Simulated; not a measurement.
# LiF (Griceite, Fm-3m): modes against uniaxial strain along [110], part 3 of 3

Wanted: the shifts of the zone-centre modes of LiF (Griceite, Fm-3m) with strain.

DFT PBE, scalar-relativistic, plane waves, PAW; PAW set soft_1.

So far, highest optical mode at the zone centre (no LO-TO term) (cm⁻¹): step 4 (zone-centre response at rest) 266; step 6 (strain 4 %) 320.

**7. Relaxation of a member: uniaxial strain of -4 % along [110] (continued)**

Relaxation path:

```tsv
step	energy less that of the first step (eV)	largest force component (eV/Å)	pressure (GPa)	volume (Å³)
1	0.0000	0.0000	2.14	16.36
2	0.0000	0.0000	2.04	16.38
3	0.0001	0.0000	1.84	16.43
4	0.0001	0.0000	1.84	16.43
5*	-0.0001	0.0000	1.86	16.43
6	-0.0001	0.0000	1.84	16.43
7*	-0.0001	0.0000	1.84	16.43
```

Relaxation steps marked * repeat the geometry before them on a plane-wave basis chosen anew for their cell, so energy and pressure can jump there.

The run keeps the 8 symmetry operations that it works with, so distortions that break them were not tested.

```tsv
conventional cell, symmetrised	before	after	change
a (Å)	2.761	2.761	-0.0 %
b (Å)	2.876	2.877	+0.0 %
c (Å)	4.121	4.139	+0.4 %
volume (Å³/atom)	8.18	8.22	+0.5 %
```

The relaxed structure:

```
Li F
1.0
    -0.04091    1.99318    2.06925
     1.99318   -0.04091    2.06925
     1.95226    1.95226    0.00000
Li F
1 1
Direct
  0.00000 0.00000 0.00000
  0.50000 0.50000 0.50000
```

Numbers from this step:

```yaml
pressure: 1.838 GPa
gap_on_the_k_mesh: 8.928 eV
volume_per_atom: 8.217 Å³
```

The forces vanish by symmetry.

The cell grew by 0.5 % in volume.

**8. Modes of this member: uniaxial strain of -4 % along [110]**

The zone-centre modes follow for uniaxial strain of -4 % along [110].

Contents of input.yaml:

```yaml
crystal:
  lattice:
    - [-0.0409121377, 1.9931765369, 2.069251808]
    - [1.9931765369, -0.0409121377, 2.069251808]
    - [1.9522643992, 1.9522643992, 0.0]
  atoms:
    - { symbol: Li, position: [0.0, 0.0, 0.0] }
    - { symbol: F, position: [0.5, 0.5, 0.5] }
kpoints:
  mp_grid: { grid: [12, 12, 12] }
hamiltonian:
  xc: pbe
  pseudopotentials: { kind: paw, paw: { folder: soft_1 } }
scf:
  occupations: { method: fixed }
output:
  eigenvalues: true
phonons:
  method: dfpt
```

Run with:

```console
dft run input.yaml --threads 4 --pin off --max-ram 10240MiB --backend cpu --events-out ev --progress --plain --runs-dir out
```

Numbers of over 12 decimals in the logs are rounded to 6 here.

Log:

```text
[...]
Crystal: 2 atoms, lattice volume = 16.434 Å³
Basis set: ecut = 420 eV, 323 PW (Γ), exchange–correlation on 40×40×40 points (8 copies of the dense FFT grid, shifted against one another)
Bands: 9, of which v1, the nominal top of the filled ones, is band 5 counted from 1 (4 counted from 0)
Symmetry: 8 space group operations
k-points: 476 of 1728 (irreducible under 4 space group operations)
[...]
SCF converged after 8 iterations
Free energy (F): -1016.165138 eV
[...]
Internal energy: -1016.165138 eV  (E = F + TS)
E sigma→0 (E₀):  -1016.165138 eV
Fermi energy:    1.018419 eV
[...]
--- Band table (eV; the first three rows and the last of 476) ---
[...]
ASR residual: 4.485e-5 → 0.000e0 eV/Å²; symmetrization residual: 3.021e-7 eV/Å²
  ASR residual per site (eV/Å²): 4.49e-5 1.57e-5
  Γ frequencies (cm⁻¹): 0.00 0.00 0.00 207.41 320.67 321.77
[...]
```

Wall time 8.4 s (4 threads of Intel Xeon at 2.70GHz, shared host); peak memory 0.49 GiB.

This step gave:

* sum-rule residual before enforcement: 4.49e-5 eV/Å²
* highest optical mode at the zone centre (no LO-TO term): 321.8 cm⁻¹
* lowest optical zone-centre mode: 207.4 cm⁻¹

Without the LO-TO term. Patterns of degenerate modes are one choice out of their space. The modes at Γ (shares of kinetic energy by element, %):

```tsv
mode	frequency (cm⁻¹)	symmetry	Li %	F %
1	0.0	acoustic	27	73
2	0.0	acoustic	27	73
3	0.0	acoustic	27	73
4	207.4	B1u	73	27
5	320.7	B3u	73	27
6	321.8	B2u	73	27
```

Without the LO-TO term the lowest optical mode is real, 207 cm⁻¹, and the highest lies at 321.8 cm⁻¹.

Between step 4 and this run (strain -4 %) the value for the highest optical mode at the zone centre (no LO-TO term) moves from 266 cm⁻¹ to 322 cm⁻¹ (+21 %).

**9. The series together**

The members are set side by side, also those not shown above.

Stress is positive in compression; energies are extrapolated to zero smearing, and E0 is that at rest; the edges not held and the atoms are relaxed in each cell. State of the crystal along the series:

```tsv
strain (%)	stress along the axis (GPa)	free strain along [-110] (%)	free strain along [001] (%)	E - E0 (meV/atom)	gap on mesh (eV)
-4	5.505	0.0236	1.753	5.569	8.928
-3	3.974	-0.004083	1.315	3.047	8.914
-2	2.551	-0.01637	0.8743	1.316	8.894
-1	1.229	-0.01374	0.4336	0.3308	8.87
0	0.002529	0	0	0	8.841
1	-1.134	0.03061	-0.4306	0.3073	8.758
2	-2.181	0.07471	-0.8633	1.182	8.676
3	-3.145	0.132	-1.29	2.567	8.595
4	-4.031	0.2018	-1.711	4.421	8.514
```

Without the LO-TO term; optical modes are counted from below at rest and tracked from member to member by their patterns, and modes that stay within 0.3 cm⁻¹ of each other stand once; labels, where given, are those at rest; the edges not held and the atoms are relaxed in each cell. Optical modes along the series:

```tsv
strain (%)	optical mode 1 T1u, moving along [110] (cm⁻¹)	optical mode 2 T1u, moving along [-110] (cm⁻¹)	optical mode 3 T1u, moving along [001] (cm⁻¹)
-4	320.7	321.8	207.4
-3	307.7	307.9	222.6
-2	294.2	293.9	237.3
-1	280.2	279.9	251.8
0	265.8	265.8	265.8
1	250.7	251.5	279.5
2	234.9	237.2	293.1
3	218.4	222.7	306.5
4	201	207.9	319.7
```

Value and slope at zero strain of a cubic (a lower polynomial where under five rows exist) through the rows within 2 % of rest. Slopes at rest:

```tsv
mode	frequency (cm⁻¹)	shift per percent of strain (cm⁻¹)	shift per GPa of compressive stress (cm⁻¹)
optical mode 1 T1u, moving along [110]	265.8	-14.77	12.51
optical mode 2 T1u, moving along [-110]	265.8	-14.15	11.98
optical mode 3 T1u, moving along [001]	265.8	13.81	-11.7
```

**10. What came out**

- members: 9
- highest optical mode at the zone centre (no LO-TO term), at rest: 265.8 cm⁻¹
- Young’s modulus along [110]: 118 GPa
- optical mode 1 T1u, moving along [110], shift per percent: -14.77 cm⁻¹
- optical mode 2 T1u, moving along [-110], shift per percent: -14.15 cm⁻¹
- optical mode 3 T1u, moving along [001], shift per percent: 13.81 cm⁻¹

What this shows: The stress changes by 1.18 GPa for each percent, a Young’s modulus of 118 GPa along [110]. For each percent the free edges respond with 0.02 % along [-110] and -0.43 % along [001]. The strain lowers the symmetry: the level at 265.8 cm⁻¹ splits, into 320.7, 321.8 and 207.4 cm⁻¹ at -4 %. The fastest shift in the table of slopes is -14.8 cm⁻¹ for each percent (optical mode 1 T1u, moving along [110]), or 12.5 cm⁻¹ for each GPa of compressive stress. For small strain, the measured shift of a line that Raman or infrared light can see, divided by its slope, estimates the stress, if the state of stress is of this kind. For infrared-active modes these slopes hold for the transverse lines; longitudinal ones carry the field and shift otherwise. These are harmonic frequencies at zero temperature: anharmonic shifts, linewidths and thermal expansion are left out. Only the zone centre was solved, so an instability at another wavevector cannot show here.

[Logs are printed without paths, hosts, clocks, repeated set-up lines and the standing remarks that a program may print on its own settings, such as how far it seeks lower states.]

[Hosts, paths, dates, database ids (printed as entryN), source tags and the programs' standing remarks are cut or masked in the printed files.]
